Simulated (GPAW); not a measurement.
Consider LiMoO2 (C2/m).

```
Mo O Li
1.0
     5.26087   -1.55555    0.00000
     5.26087    1.55555    0.00000
    -0.77595    0.00000    4.93588
Mo O Li
2 4 2
Direct
  0.75302 0.75302 0.21654
  0.24698 0.24698 0.78346
  0.85940 0.85940 0.62908
  0.14060 0.14060 0.37092
  0.61383 0.61383 0.85859
  0.38617 0.38617 0.14141
  0.00000 0.00000 0.00000
  0.50000 0.50000 0.50000
```

Absorber: atom 8, with 2 O at 1.99 Å and 4 O at 2.31 Å (distorted octahedral, site symmetry 2/m). Method: GPAW, LDA, excited-electron core hole (neutral cell), 32-atom cell with 6.8 Å between holes, 3×4×3 k points, dipole transitions, Gaussian full width 0.9 eV up to 4 eV, rising linearly to 3.5 eV at 25 eV.

**Question.** Where do the maxima of the Li K edge fall?

Main maxima up to 24 eV above the zero (height): 1.7 eV (1.60), 3.9 eV (3.81) and 7.8 eV (1.71). A K edge sees empty p states on the absorber. The total-energy difference is 58.20 eV. One term is added: -3.34 eV, since the hole is spin-paired here and a spin-polarised one costs that much less in the free atom (computed apart). The photon energy is then 54.86 eV. The tabulated edge of the element is 54.7 eV. The functional leaves an error in such absolute values: in the free atom LDA prices this hole 1.0 eV below PBE (computed apart), and PBE is itself good to a few eV.

The Li K spectrum (energy from the lowest empty level; intensity scaled to a mean of 1 over the first 20 eV; polarised curves are means over the symmetry-equivalent atoms):

```csv
E (eV),isotropic,ε ∥ x,ε ∥ y,ε ∥ z
-2.0,0.00,0.00,0.00,0.00
-1.5,0.00,0.00,0.00,0.00
-1.0,0.00,0.00,0.00,0.00
-0.5,0.01,0.00,0.02,0.00
0.0,0.06,0.07,0.10,0.01
0.5,0.27,0.33,0.35,0.13
1.0,0.85,0.83,1.12,0.62
1.5,1.51,1.39,1.90,1.24
2.0,1.50,1.52,1.71,1.28
2.5,0.95,1.01,1.19,0.65
3.0,1.11,0.88,2.02,0.44
3.5,2.89,2.34,5.14,1.20
4.0,3.77,4.10,4.92,2.28
4.5,2.58,3.50,1.98,2.24
5.0,1.69,2.30,0.88,1.88
5.5,1.55,2.09,0.88,1.67
6.0,1.59,2.26,0.94,1.59
6.5,1.56,2.02,0.86,1.79
7.0,1.58,1.68,0.95,2.11
7.5,1.67,1.43,1.26,2.32
8.0,1.69,1.28,1.42,2.37
8.5,1.51,1.08,1.31,2.14
9.0,1.31,0.85,1.20,1.89
9.5,1.24,0.68,1.20,1.85
10.0,1.19,0.60,1.10,1.86
10.5,1.04,0.56,0.85,1.72
11.0,0.83,0.53,0.57,1.40
11.5,0.63,0.48,0.39,1.00
12.0,0.47,0.42,0.31,0.68
12.5,0.37,0.38,0.28,0.47
13.0,0.32,0.36,0.26,0.33
13.5,0.29,0.35,0.25,0.25
14.0,0.27,0.35,0.25,0.22
14.5,0.26,0.33,0.25,0.21
15.0,0.26,0.31,0.26,0.21
15.5,0.26,0.28,0.27,0.22
16.0,0.26,0.25,0.30,0.24
16.5,0.28,0.23,0.34,0.27
17.0,0.30,0.24,0.37,0.29
17.5,0.32,0.27,0.37,0.31
18.0,0.33,0.32,0.37,0.31
18.5,0.35,0.39,0.35,0.30
19.0,0.37,0.47,0.35,0.28
19.5,0.39,0.54,0.36,0.27
20.0,0.41,0.60,0.37,0.27
20.5,0.44,0.63,0.41,0.28
21.0,0.46,0.63,0.45,0.29
21.5,0.48,0.62,0.50,0.32
22.0,0.50,0.59,0.55,0.35
22.5,0.52,0.57,0.61,0.39
23.0,0.55,0.56,0.66,0.43
23.5,0.58,0.56,0.70,0.48
24.0,0.60,0.56,0.73,0.52
24.5,0.62,0.56,0.74,0.55
25.0,0.62,0.56,0.73,0.57
25.5,0.61,0.55,0.70,0.58
26.0,0.59,0.54,0.67,0.57
26.5,0.56,0.52,0.63,0.54
27.0,0.53,0.50,0.59,0.51
27.5,0.50,0.48,0.56,0.46
28.0,0.47,0.46,0.54,0.41
28.5,0.45,0.44,0.52,0.37
29.0,0.43,0.43,0.52,0.33
29.5,0.41,0.41,0.51,0.31
30.0,0.39,0.39,0.50,0.29
30.5,0.37,0.37,0.48,0.28
31.0,0.36,0.35,0.45,0.27
31.5,0.34,0.33,0.42,0.27
32.0,0.32,0.31,0.39,0.27
```

The unit cell's mesh shows no gap over 0.35 eV. That is right for a metallic compound; for a small-gap or correlated insulator it would be the fault of the functional or of the assumed magnetic order, and the hole would be screened too well. The crystal has 2 inequivalent Li sites and not all are shown here, while a measurement adds them all. The mesh is coarse (0.33 Å⁻¹ between points), so small maxima may be mesh ripples. Lifetime broadening is put in by hand, and intensities beyond about 20 eV depend on it and on the partial waves; weight that the partial waves miss at high energy is lost. The structure is a computed Materials Project entry and may be a hypothetical form.

What the underlying runs cost (GPAW, LDA, LiMoO2, cutoff 500 eV), all on 4 MPI ranks of Arm Neoverse N1, shared host:

| run | atoms | k-mesh | spectrum's k-mesh | empty bands | core hole | wall time |
| --- | --- | --- | --- | --- | --- | --- |
| SCF | 8 | 8×8×5 | – | – | – | 2.2 min |
| core-level spectrum | 32 | 3×3×3 | 3×4×3 | 235 | XCH | 26 min |

[Banner, clock and machine lines of the logs are left out without a mark of their own.]

[Logs are printed without paths, hosts, clocks, repeated set-up lines and the standing remarks that a program may print on its own settings, such as how far it seeks lower states.]

[Hosts, paths, dates, database ids (printed as entryN), source tags and the programs' standing remarks are cut or masked in the printed files.]

[Lists of maxima count a maximum above −3 eV only where it reaches 4 % of the highest in the window and stands out from its surroundings by 2 % of it (1.5 % where it reaches 55 %); shoulders and weaker maxima are passed over, and of the rest the first, up to two pre-edge ones and the few strongest are named.]
